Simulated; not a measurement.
# GaN (Fm-3m): from the cell to its phonons, part 2 of 2

Wanted: phonon frequencies of GaN (Fm-3m) and what follows from them.

DFT LDA, scalar-relativistic, plane waves, PAW.

So far. Step 5 (Relaxing to small forces for the phonons): The forces vanish by symmetry and the pressure is -0.004 GPa, within the tolerances set. The cell now holds 9.14 Å³/atom. Step 6 (Linear response at the zone centre): Before it was imposed, the acoustic sum rule was missed by 7.9e-5 eV/Å² and the charge sum rule by 2.7e-5 e. Small misses are needed for a sound result but don't prove that mesh and cutoff are converged. The relaxed cell has a = 4.181 Å (conventional setting).

## 7. Response at finite wavevector

Stability and thermal properties need the whole zone. Linear response on a 4×4×4 q mesh gives force constants as far as a supercell of that size would, and the tensors from the zone-centre run are typed in so that the long-range dipole term is interpolated apart.

input.yaml reads:

```yaml
crystal:
  lattice:
    - [0.0, 2.0905020241, 2.0905020241]
    - [2.0905020241, 0.0, 2.0905020241]
    - [2.0905020241, 2.0905020241, 0.0]
  atoms:
    - { symbol: Ga, position: [0.0, 0.0, 0.0] }
    - { symbol: "N", position: [0.5, 0.5, 0.5] }
kpoints:
  mp_grid: { grid: [16, 16, 16] }
hamiltonian:
  xc: lda
scf:
  occupations: { method: fixed }
output:
  eigenvalues: true
phonons:
  method: dfpt
  qmesh: [4, 4, 4]
  temperatures: { t_max: 1000, t_step: 50 }
  qpath:
    path:
      - [[0.0, 0.0, 0.0], [0.5, 0.0, 0.5], [0.625, 0.25, 0.625]]
      - [[0.375, 0.375, 0.75], [0.0, 0.0, 0.0], [0.5, 0.5, 0.5], [0.5, 0.25, 0.75], [0.5, 0.0, 0.5]]
    npoints: 10
  non_analytic_term:
    high_frequency_dielectric_tensor: [[7.933, 0.0, 0.0], [0.0, 7.933, 0.0], [0.0, 0.0, 7.933]]
    born_effective_charges:
      - { species: Ga, tensor: [[3.549, 0.0, 0.0], [0.0, 3.549, 0.0], [0.0, 0.0, 3.549]] }
      - { species: "N", tensor: [[-3.549, 0.0, 0.0], [0.0, -3.549, 0.0], [0.0, 0.0, -3.549]] }
    source: "zone-centre run at this cell"
```

Started as:

```sh
$ dft run input.yaml --threads 4 --pin off --max-ram 7168MiB --backend cpu --events-out ev --progress --plain --runs-dir out
```

Numbers of over 12 decimals in the logs are rounded to 6 here.

The log of the run:

```text
[...]
Crystal: 2 atoms, lattice volume = 18.272 Å³
Basis set: ecut = 420 eV, 339 PW (Γ), exchange–correlation on 40×40×40 points (8 copies of the dense FFT grid, shifted against one another)
Bands: 13, of which v1, the nominal top of the filled ones, is band 9 counted from 1 (8 counted from 0)
Symmetry: 48 space group operations
k-points: 145 of 4096
[...]
SCF iter   1: F=—  HF=-4081.224253 eV  |F-HF|=—  |Δ(HF+E_count)|=         —  Δρ=1.43e-2  dr2=3.46e-2  ethr=1.77e-3  ⟨swp⟩=4.3  Hψ=8944  notcnv=0  defer=169
[...]
SCF iter   8: F=-4081.213046 eV  HF=-4081.213046 eV  |F-HF|=4.55e-13  |Δ(HF+E_count)|=  3.64e-12  Δρ=1.43e-8  dr2=1.42e-14  ethr=1.00e-12  ⟨swp⟩=5.8  Hψ=9018  notcnv=0
SCF 1 converged in 8 iterations: F = -4081.213046 eV  dr2 = 1.42e-14
[...]
DFPT response loops at q = (0, 0, 0) (fractional): preconditioner auto → none (the input reference at scf.mixing.eps_inf says where Resta's filter doesn't serve); β = 0.50; Broyden in place of MSR1
[...]
SCF converged after 8 iterations
Free energy (F): -4081.213046 eV
[...]
Internal energy: -4081.213046 eV  (E = F + TS)
E sigma→0 (E₀):  -4081.213046 eV
Fermi energy:    13.413501 eV
[...]
--- Band table (eV; the first three rows and the last of 145) ---
  k-point 0: bands = [... 5 lower, -0.6340, 12.8470, 12.8470, 12.8470, 16.0695, 28.1540, 28.1540, 28.1540]
  k-point 1: bands = [... 5 lower, -0.6406, 12.3374, 12.8573, 12.8573, 16.4872, 26.7383, 27.8814, 27.8814]
  k-point 2: bands = [... 5 lower, -0.6512, 11.2291, 12.8883, 12.8883, 17.3026, 25.1331, 26.9882, 26.9882]
  k-point 144: bands = [... 5 lower, 2.3497, 7.8361, 7.8361, 8.6044, 18.6296, 23.4420, 23.8326, 23.8326]
--- Phonons (Γ-DFPT): 2 representative perturbations + reference (Σ response iterations 7) ---
  ASR residual: 1.094e-5 → 0.000e0 eV/Å²; symmetrization residual: 2.617e-6 eV/Å²
  ASR residual per site (eV/Å²): 6.03e-7 1.09e-5
  Γ frequencies (cm⁻¹): 0.00 0.00 0.00 256.13 256.13 256.13
--- Phonons (arbitrary-q DFPT): 8 irreducible q on the 4×4×4 mesh ---
  q = [0.0000, 0.0000, 0.0000] (star 1, of the zone-centre solve; hermiticity 1.86e-6, symmetrization 3.36e-13): -0.00 -0.00 -0.00 256.13 256.13 256.13
  q = [0.0000, 0.0000, 0.2500] (star 8, 2 solved perturbations on 2176 of 4096 k-point pairs; hermiticity 2.64e-7, symmetrization 2.86e-8): 118.02 118.02 259.73 259.73 266.11 658.38
[...]
q = [0.0000, 0.2500, 0.2500] (star 6, 4 solved perturbations in 3616 linear systems a pass and spin channel, the states on 1160 of 4096 k-point pairs; hermiticity 4.40e-7, symmetrization 3.91e-8): 136.83 136.83 227.41 374.07 374.07 623.12
[...]
sum rule: each row above includes the acoustic sum rule's correction from the zone centre's row sums; it moved no ω² by more than (0.46 cm⁻¹)²
  mesh force constants: q→R imaginary residual 1.48e-18; ASR residual 1.094e-5 → 0.000e0 eV/Å²; symmetrization residual 1.066e-14 eV/Å²
  interpolated dispersion: 63 rows × 6 modes
  density of states and harmonic sums: on the 28×28×28 q-mesh, interpolated from the force constants of a 4×4×4 supercell (with the dipole–dipole term of supplied tensors)
  largest difference from the sums on the solved wave vectors: F 4.99e-3 eV, S 9.10e-6 and C_V 3.95e-6 eV/K
  zero-point energy: 0.122055 eV/cell   skipped modes (ω ≤ 0): 3   left out of the sums: 2.28e-5 of the cell's modes: C_V's classical limit lies that fraction below 3 k_B per atom; for a crystal, a wire or a layer, F and S can be off by more, and a phonons.interpolated_qmesh denser along its periods is the remedy for the sampling
```

The job ended after 5.8 min (4 threads of Arm Neoverse N1, shared host; peak memory 2.8 GiB).

Numbers from this step:

```yaml
sum_rule_residual_before_enforcement: 1.09e-5 eV/Å²
lowest_frequency_on_the_path: 0 cm⁻¹
highest_frequency_on_the_path_or_at_a_solved_wavevector: 659.2 cm⁻¹
mean_frequency: 328.1 cm⁻¹
debye_temperature_second_moment: 683 K
logarithmic_mean_frequency: 288 cm⁻¹
lowest_mode_on_the_q_mesh_acoustic_modes_at_gamma_apart: 118.0 cm⁻¹
zero_point_energy_per_atom: 61.03 meV
heat_capacity_at_300_k: 19.95 J/(mol atoms K)
vibrational_entropy_at_300_k: 19.73 J/(mol atoms K)
```

Frequencies (cm⁻¹) solved at each irreducible wavevector; negative means imaginary. Frequencies by wavevector, by row:

| q in reciprocal lattice units | star | mode 1 | mode 2 | mode 3 | mode 4 | mode 5 | mode 6 |
| --- | --- | --- | --- | --- | --- | --- | --- |
| 0 0 0 | 1 | 0 | 0 | 0 | 256.1 | 256.1 | 256.1 |
| 0 0 0.25 | 8 | 118 | 118 | 259.7 | 259.7 | 266.1 | 658.4 |
| 0 0 -0.5 | 4 | 155.5 | 155.5 | 194.8 | 194.8 | 378.7 | 647.1 |
| 0 0.25 0.25 | 6 | 136.8 | 136.8 | 227.4 | 374.1 | 374.1 | 623.1 |
| 0 0.25 -0.5 | 24 | 162.2 | 193.9 | 279.1 | 358.1 | 464.5 | 610.8 |
| 0 0.25 -0.25 | 12 | 148.7 | 190.4 | 234.7 | 291.4 | 484.9 | 622.6 |
| 0 -0.5 -0.5 | 3 | 166.6 | 166.6 | 257.5 | 430 | 430 | 587.7 |
| 0.25 -0.5 -0.25 | 6 | 212.2 | 222.3 | 222.3 | 490 | 536.2 | 536.2 |

Interpolated from a 4×4×4 q mesh, with the LO-TO term (at Γ the limit along the path; where Γ stands inside the path, tables give the limit on arrival). Phonon branches along the path, in cm⁻¹:

```
    point  branch 1  branch 2  branch 3  branch 4  branch 5  branch 6
        Γ         0         0         0       256       256       657
  halfway       137       137       227       374       374       623
        X       167       167       258       430       430       588
  halfway       169       191       253       416       475       584
        U       173       238       239       371       554       571
jump to K       173       238       239       371       554       571
  halfway       121       167       225       269       408       635
        Γ         0         0         0       256       256       657
  halfway       118       118       260       260       266       658
        L       156       156       195       195       379       647
  halfway       168       191       300       320       452       625
        W       212       222       222       490       536       536
  halfway       188       192       248       460       466       579
        X       167       167       258       430       430       588
```

The phonon branches as a text plot (rows in cm⁻¹):

```
    645 |****                   **********************
    618 |    *****          ****                      **
    591 |         *******  *                            *     ***
    563 |                ***                             *  **
    536 |                *  *                            ***
    508 |               *    **                         *
    481 |              *                               * *****
    453 |                      *                      *       *
    426 |        *******                                       **
    398 |       *       *       *                    *  *
    371 |      *         **      *             ******  *
    343 |    **                               *
    316 |   *              *      **         *      ***
    288 |  *                ****    *                ***
    261 |**      ********  *    * ************     **   *     ***
    233 |      **        *** *****         *  *    *     *****
    206 |    **         *   ***   **           ****    *******
    179 |   *        ********  **         *         *****     ***
    151 |       *****        *** *            ********
    124 |  * ***                * ***    *  **
     96 |   *                    ****     **
     69 | **                        **  **
     41 | *                          *  *
     14 |*                            **
         Γ           X  U|K            Γ         L        W     X
```

Tetrahedra on a 28×28×28 mesh, mean over bins of 10 cm-1. Interpolated from a 4×4×4 q mesh. Phonon density of states against wavenumber; read off at these points:

```csv
wavenumber (cm⁻¹),phonon density of states (1/cm⁻¹/cell)
5,0
25,6.0e-5
55,4.4e-4
75,0.00105
95,0.00235
115,0.00514
145,0.0185
165,0.0342
185,0.0194
205,0.0132
235,0.00955
255,0.0263
275,0.0176
305,0.0114
325,0.00648
345,0.00664
365,0.00833
375,0.0094
395,0.00769
415,0.00832
435,0.00793
465,0.00571
485,0.00502
505,0.00468
525,0.00403
555,0.00126
575,0.0048
595,0.0093
615,0.0124
635,0.0156
645,0.0150
665,0
```

The partial phonon density of states has structure finer than the step of the table below, so its rows give means over 20 cm⁻¹, whole bins alone (the curve runs from -10 to 689 cm⁻¹). Peaks (cm⁻¹: height): Ga 165.8: 0.0333, 258.2: 0.0175; N 262.6: 0.00876, 324.1: 0.00738, 425.2: 0.00886, 473.6: 0.00648, 636.2: 0.0148.

Phonopy on the run's constants, 21x21x21 mesh, Gaussian sigma 5.0 cm-1. Interpolated from a 4×4×4 q mesh. Table of partial phonon density of states by wavenumber; means over each step; values in 1/cm⁻¹/cell:

```
wavenumber (cm⁻¹)       Ga        N
                0   1.3e-5        0
               20   3.7e-5   4.9e-6
               40   1.7e-4   3.0e-5
               60   5.7e-4   9.0e-5
               80  0.00119   1.4e-4
              100  0.00280   2.4e-4
              120  0.00618   3.3e-4
              140   0.0154   4.5e-4
              160   0.0303   3.1e-4
              180   0.0239   2.1e-4
              200   0.0136   9.1e-4
              220  0.00742  0.00370
              240  0.00754  0.00521
              260   0.0152  0.00721
              280  0.00932  0.00604
              300  0.00679  0.00569
              320  0.00307  0.00659
              340   8.7e-4  0.00511
              360  0.00172  0.00648
              380  0.00137  0.00683
              400   3.5e-4  0.00751
              420   1.9e-4  0.00831
              440   1.4e-4  0.00726
              460   7.2e-5  0.00566
              480   4.9e-5  0.00544
              500   2.4e-5  0.00472
              520   1.3e-5  0.00412
              540   1.5e-6  0.00256
              560        0  0.00196
              580   1.4e-5  0.00677
              600   7.3e-5  0.00987
              620   3.4e-4   0.0131
              640   7.3e-4   0.0137
              660   3.7e-4  0.00343
```

Second derivatives of the energy by pair, one row for each kind of neighbour of each atom listed. Each entry sums the pair over the periodic images of the supercell that the q mesh stands for, and in a polar crystal it holds the long-range dipole part too. Force constants by pair, by row:

```csv
atom,neighbour,distance (Å),third of the trace (eV/Å²),along the pair's line (eV/Å²)
Ga1,itself,0,12.38,–
Ga1,N,2.091,-1.085,-0.8837
Ga1,Ga,2.956,-0.2199,-3.111
Ga1,N,3.621,-0.0385,0.7548
Ga1,Ga,4.181,-0.5945,-1.54
Ga1,N,4.675,0.0882,0.6018
Ga1,Ga,5.121,-0.0481,-0.3904
Ga1,Ga,5.913,0.0685,-0.4707
Ga1,N,6.272,0.0863,0.1293
N2,itself,0,11.34,–
N2,Ga,2.091,-1.085,-0.8837
N2,N,2.956,-0.4416,-2.775
N2,Ga,3.621,-0.0385,0.7548
N2,N,4.181,0.1491,-0.1686
N2,Ga,4.675,0.0882,0.6018
N2,N,5.121,-0.0539,-0.2952
N2,N,5.913,-0.3527,-1.084
N2,Ga,6.272,0.0609,0.2366
```

Harmonic thermodynamic functions per atom, from the density of states. Interpolated from a 4×4×4 q mesh. Thermodynamic functions, by row:

| T (K) | F_vib (meV/atom) | S (J/mol-atom/K) | C_V (J/mol-atom/K) |
| --- | --- | --- | --- |
| 0 | 61.03 | 0 | 0 |
| 50 | 60.96 | 0.615 | 2.081 |
| 100 | 59.86 | 3.938 | 8.147 |
| 200 | 51.39 | 12.37 | 16.14 |
| 300 | 34.64 | 19.73 | 19.95 |
| 400 | 10.97 | 25.75 | 21.82 |
| 500 | -18.38 | 30.74 | 22.84 |
| 600 | -52.48 | 34.96 | 23.44 |
| 700 | -90.65 | 38.6 | 23.82 |
| 800 | -132.3 | 41.8 | 24.07 |
| 900 | -177.2 | 44.65 | 24.25 |
| 1000 | -224.8 | 47.21 | 24.38 |

Harmonic mean-square displacement, third of the trace. Interpolated from a 4×4×4 q mesh. Mean square displacements, by row:

```csv
T (K),Ga1 U_eq (Å²),N2 U_eq (Å²)
0,0.00131,0.00304
100,0.00163,0.00318
300,0.00354,0.00475
600,0.0068,0.00819
```

Symmetry leaves 8 wavevectors to solve. The lowest mode among them, the acoustic zeros apart, lies at q = (0, 0, 0.25) and is real, 118 cm⁻¹.

## 8. The same by displaced supercells

Finite displacements in a 2×2×2 supercell give force constants from forces alone. They are exact at the wavevectors that the supercell holds, where they check the linear-response result.

input.yaml, as its differences from that of step 7:

```diff
@@ -17,4 +17,4 @@
 phonons:
-  method: dfpt
-  qmesh: [4, 4, 4]
+  method: fd
+  supercell: [2, 2, 2]
   temperatures: { t_max: 1000, t_step: 50 }
```

The log of the run:

```text
[...]
Crystal: 16 atoms, lattice volume = 146.175 Å³
Basis set: ecut = 420 eV, 2837 PW (Γ)
Bands: 88, of which v1, the nominal top of the filled ones, is band 72 counted from 1 (71 counted from 0)
Symmetry: 384 space group operations
k-points: 29 of 512
[...]
SCF iter   1: F=—  HF=-32649.704360 eV  |F-HF|=—  |Δ(HF+E_count)|=         —  Δρ=1.37e-8  dr2=9.77e-14  ethr=1.00e-12  ⟨swp⟩=3.0  Hψ=6523  notcnv=0
[...]
SCF iter   2: F=-32649.704360 eV  HF=-32649.704360 eV  |F-HF|=7.28e-12  |Δ(HF+E_count)|=  3.64e-12  Δρ=6.55e-9  dr2=1.63e-14  ethr=1.00e-12  ⟨swp⟩=2.0  Hψ=4641  notcnv=0
SCF 1 converged in 2 iterations: F = -32649.704360 eV  dr2 = 1.63e-14
[...]
Symmetry: 8 space group operations
k-points: 59 of 512 (time reversal used)
[...]
SCF iter   8: F=-32649.704320 eV  HF=-32649.704320 eV  |F-HF|=0.00e0  |Δ(HF+E_count)|=  3.27e-11  Δρ=4.29e-8  dr2=1.85e-12  ethr=1.00e-12  ⟨swp⟩=5.8  Hψ=23967  notcnv=0
SCF 2 converged in 8 iterations: F = -32649.704320 eV  dr2 = 1.85e-12
[...]
SCF iter   8: F=-32649.704331 eV  HF=-32649.704331 eV  |F-HF|=0.00e0  |Δ(HF+E_count)|=    0.00e0  Δρ=8.10e-9  dr2=5.89e-14  ethr=1.00e-12  ⟨swp⟩=5.0  Hψ=19233  notcnv=0
SCF 3 converged in 8 iterations: F = -32649.704331 eV  dr2 = 5.89e-14
[...]
SCF converged after 2 iterations
Free energy (F): -32649.704360 eV
[...]
Internal energy: -32649.704360 eV  (E = F + TS)
E sigma→0 (E₀):  -32649.704360 eV
Fermi energy:    13.413501 eV
[...]
--- Band table (eV; the first three rows and the last of 29) ---
  k-point 0: bands = [... 68 lower, 13.2413, 13.2413, 13.2413, 13.2413, 14.0129, 14.0129, 14.0129, 16.0695, ... 12 higher]
  k-point 1: bands = [... 68 lower, 13.0817, 13.0817, 13.2209, 13.2209, 14.4082, 14.4082, 14.4082, 16.4872, ... 12 higher]
  k-point 2: bands = [... 68 lower, 12.8883, 12.8883, 13.1644, 13.1644, 15.2921, 15.2921, 15.2921, 17.3026, ... 12 higher]
  k-point 28: bands = [... 68 lower, 12.5940, 12.5940, 12.5940, 12.5940, 18.8219, 18.8219, 18.8219, 18.8219, ... 12 higher]
--- Phonons: 2 displaced members + reference (amplitude 0.0025 Å, Σ member SCF iterations 16) ---
  symmetry images taken by strict's conditions (phonons.symmetry_images: auto; settled by no image being taken that strict refuses); asymmetry of the core-correction force 3.0e-15 eV/Å at the most on a site, 2.4e-14 eV/Å summed over every site of the supercell
  ASR residual: 4.067e-4 → 0.000e0 eV/Å²; symmetrization residual: 3.032e-5 eV/Å²
  largest component of a force at the reference: 7.1e-28 eV/Å
  ASR residual per site (eV/Å²): 4.07e-4 4.51e-5
  Γ frequencies (cm⁻¹): 0.00 0.00 0.00 256.14 256.14 256.14
[...]
```

The job ended after 84 s (4 threads; peak memory 0.97 GiB).

Numbers from this step:

```
atoms in the supercell                                  : 16
sum-rule residual before enforcement                    : 4.07e-4 eV/Å²
highest frequency on the path or at a solved wavevector : 657.4 cm⁻¹
```

Interpolated from a 2×2×2 supercell, rough between the solved points, with the LO-TO term (at Γ the limit along the path; where Γ stands inside the path, tables give the limit on arrival). Phonon branches along the path, in cm⁻¹:

```csv
point,branch 1,branch 2,branch 3,branch 4,branch 5,branch 6
Γ,0,0,0,256,256,657
halfway,148,148,238,327,327,598
X,167,167,258,430,430,588
halfway,162,195,256,414,450,571
U,148,250,250,368,496,525
jump to K,148,250,250,368,496,525
halfway,114,174,202,274,332,624
Γ,0,0,0,256,256,657
halfway,110,110,228,228,262,654
L,156,156,195,195,379,647
halfway,152,190,302,327,378,590
W,204,232,232,423,491,491
halfway,186,191,253,427,443,556
X,167,167,258,430,430,588
```

The phonon branches as a text plot (rows in cm⁻¹):

```
    644 |***                     *******************
    616 |   ***                **                   **
    589 |      ********      **                       *        **
    562 |              **   *                          *      *
    534 |                ***                            *   **
    507 |                 *                              * *
    479 |               ** *                             ***
    452 |              *    *                           *   **
    425 |           ****                               * ********
    397 |        ***    *    **
    370 |       *        **    *               ****** * *
    342 |                  *    *             *      * *
    315 |      *             **  *           *        **
    288 |   ***            **  ** **                *   *
    260 |***    ***********  **     ******  *        *      *****
    233 |      *         * **    ****     ***      **    ***
    205 |    **        **    *****         * ******    *******
    178 |        ******         * **      *         *** *    ****
    151 |   *  **      *****     *            **********
    123 |  * **             ***** ***    *  **
     96 |   *                    *         *
     68 | **                      ****  * *
     41 | *                         **   *
     14 |*                           ****
         Γ           X  U|K            Γ         L        W     X
```

Tetrahedra on a 26×26×26 mesh, mean over bins of 10 cm-1. Interpolated from a 2×2×2 supercell, rough between the solved points. Table of phonon density of states by wavenumber; read off at these points:

| wavenumber (cm⁻¹) | phonon density of states (1/cm⁻¹/cell) |
| --- | --- |
| 5 | 0 |
| 35 | 2.8e-4 |
| 65 | 0.00109 |
| 95 | 0.00276 |
| 125 | 0.0111 |
| 145 | 0.0289 |
| 155 | 0.0274 |
| 195 | 0.0132 |
| 205 | 0.0166 |
| 225 | 0.0149 |
| 255 | 0.0180 |
| 265 | 0.0205 |
| 285 | 0.0189 |
| 315 | 0.0137 |
| 325 | 0.0162 |
| 345 | 0.0114 |
| 375 | 0.00878 |
| 405 | 0.00783 |
| 435 | 0.00548 |
| 465 | 0.00379 |
| 505 | 5.2e-4 |
| 535 | 0.00358 |
| 565 | 0.00735 |
| 585 | 0.0112 |
| 595 | 0.00864 |
| 625 | 0.00844 |
| 655 | 0.00278 |

At Γ the two methods differ by at most 0.0 cm⁻¹.

## 9. What came out

* space group after relaxation (within 0.01 Å): Fm-3m
* volume per atom: 9.14 Å³
* gap on the k-mesh: 0.599 eV
* highest optical mode at the zone centre (no LO-TO term): 256 cm⁻¹
* top of the zone-centre spectrum with the field: 657 cm⁻¹
* lowest optical zone-centre mode: 256 cm⁻¹
* mean high-frequency dielectric constant: 7.93
* mean static dielectric constant: 52.3
* largest Born charge (third of the trace): 3.55 e
* lowest mode on the q mesh (acoustic modes at Γ apart): 118 cm⁻¹
* highest frequency on the path or at a solved wavevector: 659 cm⁻¹
* zero-point energy per atom: 61.0 meV
* heat capacity at 300 K: 19.9 J/(mol atoms K)
* vibrational entropy at 300 K: 19.7 J/(mol atoms K)
* Debye temperature (second moment): 683 K
* imaginary modes on the 4×4×4 q mesh: none

In words: The structure is a minimum as far as tested: no mode is imaginary at the 8 irreducible wavevectors of the 4×4×4 mesh, and the softest away from the acoustic zeros lies at 118 cm⁻¹. Without the field, the optical modes at Γ form one degenerate level at 256 cm⁻¹. The highest mode in this list at Γ, 256.1 cm⁻¹, is mostly motion of N (83 % of the kinetic energy). With the macroscopic field of the longitudinal modes the top of the zone-centre spectrum lies at 657 cm⁻¹, against 256 cm⁻¹ without it. Lattice motion raises the mean dielectric constant from 7.933 to 52.26. The strongest infrared line is at 256 cm⁻¹. Finite displacements and linear response differ by 0.0 cm⁻¹ in the highest zone-centre mode. These are harmonic frequencies at zero temperature: anharmonic shifts, linewidths and thermal expansion are left out.

[Logs are printed without paths, hosts, clocks, repeated set-up lines and the standing remarks that a program may print on its own settings, such as how far it seeks lower states.]

[Hosts, paths, dates, database ids (printed as entryN), source tags and the programs' standing remarks are cut or masked in the printed files.]
